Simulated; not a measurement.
Entries from a set of simulations; values are calculated unless marked as measured.

```json
{"subject": "GaSb (F-43m): phonons at finite temperature", "lattice_ang": [[-0.0, 3.0558, 3.0558], [3.0558, 0.0, 3.0558], [3.0558, 3.0558, 0.0]], "atoms": [["Ga", 1.0, 0.0, 0.0], ["Sb", 0.25, 0.25, 0.25]], "method": "DFT PBEsol, scalar-relativistic, plane waves, PAW; PAW set soft_1", "program": "unnamed code", "settings_of_one_run": "cutoff 420 eV, 8×8×8 k-mesh, Methfessel-Paxton occupations, smearing width 0.2 eV, search for lower states off, temperatures (150, 300, 450, 600, 800) K, max frames 32, frequency error target 3 cm⁻¹ or %, atoms in the supercell 16, 2×2×2 supercell, PAW set soft 1", "cost": "4 runs, 27 min in all on 8 threads of Arm Neoverse V1, shared host (the runs of this entry)", "notes": "The database entry behind the starting cell differs from later determinations by our own check (about 0.4 % long). The program’s warnings: phonon interpolation lacks dipole term. The pressure column includes -0.0062 GPa of the lattice at rest on the supercell’s coarser k-mesh; in the Gaussian the ions’ motion adds +0.44 GPa at 800 K, from the supercell’s own modes alone. The cell is held fixed, the 16-atom supercell samples only its own wavevectors, and linewidths are not included; the verdicts are statistical. This functional closes the gap of a crystal that is a semiconductor, so the runs use smearing; on a Γ-centred mesh partly filled states at the band edge can then soften the optical modes and make the results hang on the k-mesh, which was not tested here.", "results": {"150_k": "stable; softest mode 40.6 cm⁻¹ (harmonic 41.5); pressure 0.0407 GPa", "300_k": "stable; softest mode 39.9 cm⁻¹ (harmonic 41.5); pressure 0.137 GPa", "450_k": "stable; softest mode 39.2 cm⁻¹ (harmonic 41.5); pressure 0.241 GPa", "600_k": "stable; softest mode 38.6 cm⁻¹ (harmonic 41.5); pressure 0.327 GPa", "800_k": "stable; softest mode 37.6 cm⁻¹ (harmonic 41.5); pressure 0.429 GPa"}}
```

[Logs are printed without paths, hosts, clocks, repeated set-up lines and the standing remarks that a program may print on its own settings, such as how far it seeks lower states.]

[Hosts, paths, dates, database ids (printed as entryN), source tags and the programs' standing remarks are cut or masked in the printed files.]

[A step with changed settings may run another functional than the one named; its input shows which.]
